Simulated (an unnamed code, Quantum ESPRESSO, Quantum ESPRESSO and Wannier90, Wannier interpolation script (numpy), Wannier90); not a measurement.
## Spin Hall response of CoS2

Wanted: a Wannier model of CoS2 with spin–orbit coupling and its spin Hall conductivity.

Calculated with Quantum ESPRESSO and Wannier90; PBE, plane waves, spinors with spin–orbit coupling; Wannier interpolation.

### Step 1. The starting structure

Symmetry: R-3m, No. 166, trigonal system. Conventional cell: a = 3.210 Å, b = 3.210 Å, c = 21.300 Å, α = 90.00°, β = 90.00°, γ = 120.00°. Co has 6 S at 2.25 Å nearest. Nearest to S lie 3 Co at 2.25 Å. Farther neighbours and most contacts between anions are not listed.

The cell is taken from the Materials Project. The cell comes from a database of computed structures and need not be a phase that has been made.

### Step 2. SCF on spinors

Anomalous and spin Hall currents need spin–orbit coupling here, so the states are spinors from the start. The run fixes the density and the energy scale for the windows of the Wannier step. With the coupling on, the direction of the moments lowers the symmetry and decides which components may be finite.

Starting order: parallel moments, majority spin along (0.00, 0.00, 1.00).

Input file scf.in:

```
&control
  calculation = 'scf', prefix = 'w', outdir = './tmp', pseudo_dir = './pseudo'
/
&system
  ibrav = 0, nat = 3, ntyp = 2
  ecutwfc = 82
  occupations = 'smearing', smearing = 'gauss', degauss = 0.009996
  nbnd = 39
  noncolin = .true., lspinorb = .true.
  starting_magnetization(1) = 0.265, angle1(1) = 0.0000, angle2(1) = 0.0000
/
&electrons
  conv_thr = 1e-09, mixing_beta = 0.4, mixing_mode = 'plain', electron_maxstep = 100
/
CELL_PARAMETERS angstrom
 1.60486305 0.92656812 7.10012560
 -1.60486305 0.92656812 7.10012560
 0.00000000 -1.85313623 7.10012560
ATOMIC_SPECIES
 Co 1.0 Co.upf
 S 1.0 S.upf
ATOMIC_POSITIONS crystal
 Co 0.00000000 0.00000000 0.00000000
 S 0.60707300 0.60707300 0.60707300
 S 0.39292700 0.39292700 0.39292700
K_POINTS automatic
 6 6 6 0 0 0
```

On the command line:

```sh
$ OMP_NUM_THREADS=1 mpirun -n 4 pw.x -nk 4 -in scf.in > scf.out
```

The program printed:

```text
[excerpt: banner, timings and solver notes left out]
Program PWSCF v.7.5 starts
     bravais-lattice index     =            0
     lattice parameter (alat)  =      13.8668  a.u.
     unit-cell volume          =     427.4932 (a.u.)^3
     number of atoms/cell      =            3
     number of atomic types    =            2
     number of electrons       =        29.00
     number of Kohn-Sham states=           39
     kinetic-energy cutoff     =      82.0000  Ry
     charge density cutoff     =     328.0000  Ry
     scf convergence threshold =      1.0E-09
     mixing beta               =       0.4000
     number of iterations used =            8  plain     mixing
     Exchange-correlation= PBE
                           (   1   4   3   4   0   0   0)
     Noncollinear calculation with spin-orbit
     celldm(1)=  13.866766  celldm(2)=   0.000000  celldm(3)=   0.000000
     celldm(4)=   0.000000  celldm(5)=   0.000000  celldm(6)=   0.000000
     crystal axes: (cart. coord. in units of alat)
               a(1) = (   0.218706   0.126270   0.967586 )
               a(2) = (  -0.218706   0.126270   0.967586 )
               a(3) = (   0.000000  -0.252541   0.967586 )
     reciprocal axes: (cart. coord. in units 2 pi/alat)
               b(1) = (  2.286169  1.319920  0.344500 )
               b(2) = ( -2.286169  1.319920  0.344500 )
               b(3) = (  0.000000 -2.639841  0.344500 )
     PseudoPot. # 1 for Co read from file:
     ./pseudo/Co.upf
     Pseudo is Norm-conserving + core correction, Zval = 17.0
     Generated using ONCVPSP code by D. R. Hamann
     PseudoPot. # 2 for S  read from file:
     ./pseudo/S.upf
     Pseudo is Norm-conserving + core correction, Zval =  6.0
     Generated using ONCVPSP code by D. R. Hamann
     atomic species   valence    mass     pseudopotential
     Co               17.00     1.00000     Co( 1.00)
     S                 6.00     1.00000     S ( 1.00)
     12 Sym. Ops., with inversion, found
   Cartesian axes
     site n.     atom                  positions (alat units)
         1        Co     tau(   1) = (   0.0000000   0.0000000   0.0000000  )
         2        S      tau(   2) = (   0.0000000   0.0000000   1.7621866  )
         3        S      tau(   3) = (   0.0000000   0.0000000   1.1405724  )
     number of k points=    32  Gaussian smearing, width (Ry)=  0.0100
                       cart. coord. in units 2pi/alat
        k(    1) = (   0.0000000   0.0000000   0.0000000), wk =   0.0046296
[... cut ...]
     4.3977   4.3977   5.2900   5.2900   5.3906   5.3906   7.2511   7.2512
     7.8750   7.8750  11.5797  11.5797  12.8582  12.8582  13.6161
          k = 1.9051 1.0999-0.2297 (  5367 PWs)   bands (ev):
   -89.3335 -89.3334 -53.8555 -53.8555 -52.0312 -52.0312 -51.9903 -51.9902
    -8.7727  -8.7727  -7.0751  -7.0751   0.8149   0.8149   1.3832   1.3832
     2.0749   2.0750   3.2388   3.2388   3.8413   3.8413   4.5810   4.5811
     4.7240   4.7240   5.7145   5.7145   5.9524   5.9524   7.1179   7.1179
     8.0009   8.0009  12.2798  12.2798  13.3875  13.3875  15.1239
          k = 1.9051 0.6600-0.1722 (  5368 PWs)   bands (ev):
   -89.3331 -89.3330 -53.8574 -53.8574 -52.0321 -52.0321 -51.9940 -51.9940
    -8.0622  -8.0622  -6.7588  -6.7587   0.8198   0.8198   1.3407   1.3407
     1.8119   1.8120   2.3253   2.3253   2.8734   2.8734   4.5014   4.5014
     4.5971   4.5972   5.4396   5.4396   5.5992   5.5992   7.0254   7.0255
     7.3752   7.3752  12.3509  12.3509  13.8692  13.8692  15.0933
          k = 0.0000 0.0000-0.5167 (  5336 PWs)   bands (ev):
   -89.3337 -89.3336 -53.8540 -53.8540 -52.0305 -52.0304 -51.9876 -51.9875
    -9.1642  -9.1642  -7.2793  -7.2793   0.4487   0.4487   1.9708   1.9708
     1.9882   1.9882   4.1402   4.1403   4.1528   4.1529   4.1764   4.1764
     5.0609   5.0610   5.9842   5.9842   6.0706   6.0706   8.2787   8.2787
     8.2896   8.2896  11.8616  11.8617  13.0203  13.0203  14.6424
     the Fermi energy is     5.5790 ev
!    total energy              =    -350.22867570 Ry
     estimated scf accuracy    <          3.0E-10 Ry
     smearing contrib. (-TS)   =      -0.00183541 Ry
     internal energy E=F+TS    =    -350.22684029 Ry
     The total energy is F=E-TS. E is the sum of the following terms:
     one-electron contribution =    -397.48522044 Ry
     hartree contribution      =     208.40886916 Ry
     xc contribution           =     -68.67619400 Ry
     ewald contribution        =     -92.47429500 Ry
     total magnetization       =     0.00     0.00     0.00 Bohr mag/cell
     absolute magnetization    =     0.00 Bohr mag/cell
     convergence has been achieved in  24 iterations
     XML data file, charge density, pseudopotentials, collected wavefunctions
     Called by init_run:
     Called by electrons:
     Called by c_bands:
     Called by *egterg:
     Called by h_psi:
                                        0.00s GPU  (     767 calls)
     General routines
     Parallel routines
=------------------------------------------------------------------------------=
   JOB DONE.
=------------------------------------------------------------------------------=
=------------------------------------------------------------------------------=
   JOB DONE.
=------------------------------------------------------------------------------=
```

Wall time 9.1 min (4 MPI ranks of Arm Neoverse V1, shared host); 36 min of CPU time.

This step gave:

- Fermi energy: 5.579 eV
- magnetization: 0, 0, 0 μB
- absolute magnetization: 0 μB

The spin moment in the sphere vanishes on all atoms.

The moments are lost.

### Step 3. Reference path

A path that lies mostly off the mesh serves as the test of the interpolation.

Input file bands.in:

```
&control
  calculation = 'bands', prefix = 'w', outdir = './tmp', pseudo_dir = './pseudo', verbosity = 'low'
/
&system
  ibrav = 0, nat = 3, ntyp = 2
  ecutwfc = 82
  occupations = 'smearing', smearing = 'gauss', degauss = 0.009996
  nbnd = 39
  noncolin = .true., lspinorb = .true.
  starting_magnetization(1) = 0.265, angle1(1) = 0.0000, angle2(1) = 0.0000
/
&electrons
  conv_thr = 1e-09, mixing_beta = 0.4, mixing_mode = 'plain', electron_maxstep = 100, diago_full_acc = .true.
/
CELL_PARAMETERS angstrom
 1.60486305 0.92656812 7.10012560
 -1.60486305 0.92656812 7.10012560
 0.00000000 -1.85313623 7.10012560
ATOMIC_SPECIES
 Co 1.0 Co.upf
 S 1.0 S.upf
ATOMIC_POSITIONS crystal
 Co 0.00000000 0.00000000 0.00000000
 S 0.60707300 0.60707300 0.60707300
 S 0.39292700 0.39292700 0.39292700
K_POINTS crystal_b
6
 0.00000000 0.00000000 0.00000000 10
 0.50000000 0.50000000 0.50000000 10
 0.82197979 0.17802021 0.50000000 10
 0.50000000 -0.17802021 0.17802021 10
 0.50000000 0.00000000 -0.00000000 10
 0.00000000 0.00000000 0.00000000 10
```

On the command line:

```sh
$ OMP_NUM_THREADS=1 mpirun -n 4 pw.x -nk 4 -in bands.in > bands.out
```

The program printed:

```text
[excerpt: banner, timings and solver notes left out]
[banner, memory and clock lines left out]
     bravais-lattice index     =            0
     lattice parameter (alat)  =      13.8668  a.u.
     unit-cell volume          =     427.4932 (a.u.)^3
     number of atoms/cell      =            3
     number of atomic types    =            2
     number of electrons       =        29.00
     number of Kohn-Sham states=           39
     kinetic-energy cutoff     =      82.0000  Ry
     charge density cutoff     =     328.0000  Ry
     Exchange-correlation= PBE
[...]
8.2536   8.2536  11.4062  11.4062  12.7223  12.7223  14.8138
          k = 0.0000 0.0000 0.0000 (  5355 PWs)   bands (ev):
   -89.3333 -89.3333 -53.8538 -53.8538 -52.0302 -52.0302 -51.9873 -51.9872
    -9.1736  -9.1736  -7.2560  -7.2559   0.2871   0.2871   1.9715   1.9715
     1.9889   1.9889   4.1395   4.1395   4.1531   4.1531   4.6840   4.6840
     4.9119   4.9120   5.9791   5.9791   6.0644   6.0644   8.2872   8.2872
     8.2981   8.2981  11.3414  11.3414  12.5288  12.5288  14.8821
     XML data file, pseudopotentials, collected wavefunctions
                                        0.00s GPU  (    1226 calls)
                                        0.00s GPU  (    1226 calls)
```

Run time: 6.2 min. Hardware: 4 MPI ranks.

### Step 4. States on the Wannier mesh

This interface needs every point of a uniform mesh, without symmetry, and many empty states for the outer window.

Input file nscf.in:

```
&control
  calculation = 'nscf', prefix = 'w', outdir = './tmp', pseudo_dir = './pseudo', verbosity = 'low'
/
&system
  ibrav = 0, nat = 3, ntyp = 2
  ecutwfc = 82
  occupations = 'smearing', smearing = 'gauss', degauss = 0.009996
  nbnd = 52
  noncolin = .true., lspinorb = .true.
  starting_magnetization(1) = 0.265, angle1(1) = 0.0000, angle2(1) = 0.0000
  nosym = .true., noinv = .true.
/
&electrons
  conv_thr = 1e-09, mixing_beta = 0.4, mixing_mode = 'plain', electron_maxstep = 100, diago_full_acc = .true.
/
CELL_PARAMETERS angstrom
 1.60486305 0.92656812 7.10012560
 -1.60486305 0.92656812 7.10012560
 0.00000000 -1.85313623 7.10012560
ATOMIC_SPECIES
 Co 1.0 Co.upf
 S 1.0 S.upf
ATOMIC_POSITIONS crystal
 Co 0.00000000 0.00000000 0.00000000
 S 0.60707300 0.60707300 0.60707300
 S 0.39292700 0.39292700 0.39292700
K_POINTS crystal
125
 0.0000000000 0.0000000000 0.0000000000 0.00800000
 0.0000000000 0.0000000000 0.2000000000 0.00800000
 0.0000000000 0.0000000000 0.4000000000 0.00800000
 ... (the rest of the uniform mesh)
```

On the command line:

```sh
$ OMP_NUM_THREADS=1 mpirun -n 4 pw.x -nk 4 -in nscf.in > nscf.out
```

The program printed:

```text
[excerpt: banner, timings and solver notes left out]
[banner, memory and clock lines left out]
     bravais-lattice index     =            0
     lattice parameter (alat)  =      13.8668  a.u.
     unit-cell volume          =     427.4932 (a.u.)^3
     number of atoms/cell      =            3
     number of atomic types    =            2
     number of electrons       =        29.00
     number of Kohn-Sham states=           52
     kinetic-energy cutoff     =      82.0000  Ry
     charge density cutoff     =     328.0000  Ry
[...]
new r_m :   0.1263 (alat units)  1.7509 (a.u.) for type    2
     The potential is recalculated from file :
     ./tmp/w.save/charge-density
     Starting wfcs are   36 randomized atomic wfcs +   16 random wfcs
     Band Structure Calculation
     End of band structure calculation
     Number of k-points >= 100: set verbosity='high' to print the bands.
     the Fermi energy is     5.6313 ev
     (compare with:     5.5790 eV, computed in scf)
     XML data file, pseudopotentials, collected wavefunctions
                                        0.00s GPU  (    1813 calls)
                                        0.00s GPU  (    1813 calls)
```

Wall time 20 min (4 MPI ranks); 80 min of CPU time.

### Step 5. Overlaps, projections and spin matrices

Overlaps between neighbouring points give spreads and the position operator; the spin matrices serve the spin current.

Input file pw2wan.in:

```
&inputpp
  outdir = './tmp', prefix = 'w', seedname = 'w'
  write_mmn = .true., write_amn = .true., write_spn = .true., spn_formatted = .true.
/
```

On the command line:

```sh
$ OMP_NUM_THREADS=1 mpirun -n 4 pw2wannier90.x -in pw2wan.in > pw2wannier90.out
```

The program printed:

```text
[excerpt: banner, timings and solver notes left out]
[banner, memory and clock lines left out]
     Reading nscf_save data
     ./tmp/w.save/
     IMPORTANT: XC functional enforced from input :
     Exchange-correlation= PBE
                           (   1   4   3   4   0   0   0)
     Any further DFT definition will be discarded
     Please, verify this is what you really want
     Reading collected, re-writing distributed wavefunctions
      Spin CASE ( non-collinear )
  Wannier mode is: standalone
  -----------------
  *** Reading nnkp
  -----------------
[...]
0.000000    0.000000    0.000000  2  1  1    1.000000
[... cut ...]
  *** Compute  A projections
  Number of local k points =      125
  AMN calculated
  ---------------
  *** Compute  M
  ---------------
  Number of local k points =      125
  MMN calculated
  ------------------
  *** Compute  Spin
  ------------------
  Number of local k points =      125
  SPIN calculated
  *** Orbital terms are not computed
  *** SHC terms are not computed
  ----------------
  *** Write bands
  ----------------
  *** Plot info is not printed
  *** Parity info is not printed
  ------------
  *** Stop pp
  ------------
     Internal routines:
     Internal routines:
```

Run time: 2 min. Hardware: 4 MPI ranks.

### Step 6. Wannier90

The subspace is chosen for smoothness across the zone with the frozen states kept; with no localisation steps the functions are the projections of the trial orbitals on that subspace.

Input file w.win:

```
num_wann = 28
num_bands = 44
exclude_bands = 1-8
dis_win_max = 17.97
dis_froz_max = 8.58
dis_num_iter = 100
dis_conv_tol = 1e-7
dis_mix_ratio = 0.8
num_iter = 0
conv_tol = 1e-6
conv_window = 4
num_print_cycles = 50
guiding_centres = true
spinors = true
spn_formatted = true
write_u_matrices = true
begin projections
f=0.000000,0.000000,0.000000:s;d
f=0.607073,0.607073,0.607073:s;p
f=0.392927,0.392927,0.392927:s;p
end projections
begin unit_cell_cart
ang
 1.60486305 0.92656812 7.10012560
 -1.60486305 0.92656812 7.10012560
 0.00000000 -1.85313623 7.10012560
end unit_cell_cart
begin atoms_frac
Co 0.00000000 0.00000000 0.00000000
S 0.60707300 0.60707300 0.60707300
S 0.39292700 0.39292700 0.39292700
end atoms_frac
mp_grid = 5 5 5
begin kpoints
 0.0000000000 0.0000000000 0.0000000000
 0.0000000000 0.0000000000 0.2000000000
 0.0000000000 0.0000000000 0.4000000000
 ... (the rest of the uniform mesh)
end kpoints
```

On the command line:

```sh
$ OMP_NUM_THREADS=1 mpirun -n 4 wannier90.x w > wannier90.out
```

The program printed:

```text
[excerpt: banners, tables of k-points and intermediate centres left out]
                                    SYSTEM
                                    ------
                              Lattice Vectors (Ang)
                    a_1     1.604863   0.926568   7.100126
                    a_2    -1.604863   0.926568   7.100126
                    a_3     0.000000  -1.853136   7.100126
                   Unit Cell Volume:      63.34796  (Ang^3)
                        Reciprocal-Space Vectors (Ang^-1)
                    b_1     1.957546   1.130189   0.294980
                    b_2    -1.957546   1.130189   0.294980
                    b_3     0.000000  -2.260379   0.294980
 *----------------------------------------------------------------------------*
 |   Site       Fractional Coordinate          Cartesian Coordinate (Ang)     |
 +----------------------------------------------------------------------------+
 | co   1   0.00000   0.00000   0.00000   |    0.00000   0.00000   0.00000    |
 | s    1   0.60707   0.60707   0.60707   |   -0.00000   0.00000  12.93088    |
 | s    2   0.39293   0.39293   0.39293   |    0.00000   0.00000   8.36949    |
 *----------------------------------------------------------------------------*
                                ------------
[... cut ...]
  WF centre and spread   10  (  0.000000, -0.000000, -0.000000 )     0.58642382
  WF centre and spread   11  (  0.000000, -0.000000, -0.000000 )     0.58642174
  WF centre and spread   12  ( -0.000000,  0.000000,  0.000000 )     0.58642382
  WF centre and spread   13  (  0.000001,  0.000001, 12.977586 )     1.25344530
  WF centre and spread   14  ( -0.000000, -0.000000, 12.977586 )     1.25344471
  WF centre and spread   15  (  0.000001,  0.000002, 12.977589 )     1.77304127
  WF centre and spread   16  ( -0.000000, -0.000001, 12.977589 )     1.77304000
  WF centre and spread   17  (  0.000001,  0.028275, 12.971481 )     1.65750007
  WF centre and spread   18  ( -0.000000,  0.028276, 12.971481 )     1.65749973
  WF centre and spread   19  ( -0.000000, -0.029077, 12.971482 )     1.65751564
  WF centre and spread   20  (  0.000000, -0.029079, 12.971482 )     1.65751452
  WF centre and spread   21  (  0.000001,  0.000001,  8.322791 )     1.25344485
  WF centre and spread   22  ( -0.000000, -0.000000,  8.322791 )     1.25344522
  WF centre and spread   23  (  0.000001,  0.000002,  8.322788 )     1.77304123
  WF centre and spread   24  ( -0.000000, -0.000001,  8.322788 )     1.77304007
  WF centre and spread   25  (  0.000001, -0.028276,  8.328896 )     1.65750058
  WF centre and spread   26  ( -0.000000, -0.028275,  8.328896 )     1.65749965
  WF centre and spread   27  ( -0.000000,  0.029080,  8.328894 )     1.65751491
  WF centre and spread   28  (  0.000000,  0.029078,  8.328894 )     1.65751475
  Sum of centres and spreads (  0.000025,  0.000049,170.403014 )    39.60242086
         Spreads (Ang^2)       Omega I      =    28.066065651
        ================       Omega D      =     0.030891150
                               Omega OD     =    11.505464057
    Final Spread (Ang^2)       Omega Total  =    39.602420857
 Writing checkpoint file w.chk... done
 *---------------------------------------------------------------------------*
 |                               PLOTTING                                    |
 *---------------------------------------------------------------------------*
 *===========================================================================*
 *===========================================================================*
 All done: wannier90 exiting
```

Wannier90's subspace iteration was stopped at its cap, which is common practice; the check of the interpolation is the first test of the model.

This step gave:

```
gauge-invariant spread : 28.07 Å²
diagonal spread        : 0.03089 Å²
off-diagonal spread    : 11.51 Å²
total spread           : 39.60 Å²
```

(Part 1 of 2 ends here.)

[Logs and program files are shortened in this print: banners, set-up blocks, solver, clock and traceback lines can be left out without a mark of their own.]

[Logs are printed without paths, hosts, clocks, repeated set-up lines and the standing remarks that a program may print on its own settings, such as how far it seeks lower states.]

[Hosts, paths, dates, database ids (printed as entryN), source tags and the programs' standing remarks are cut or masked in the printed files.]

[Where a cell is said to come from a database of computed structures, the database is the Materials Project.]

[Lattice constants of own cells that a recipe calls measured were typed without a cited source.]
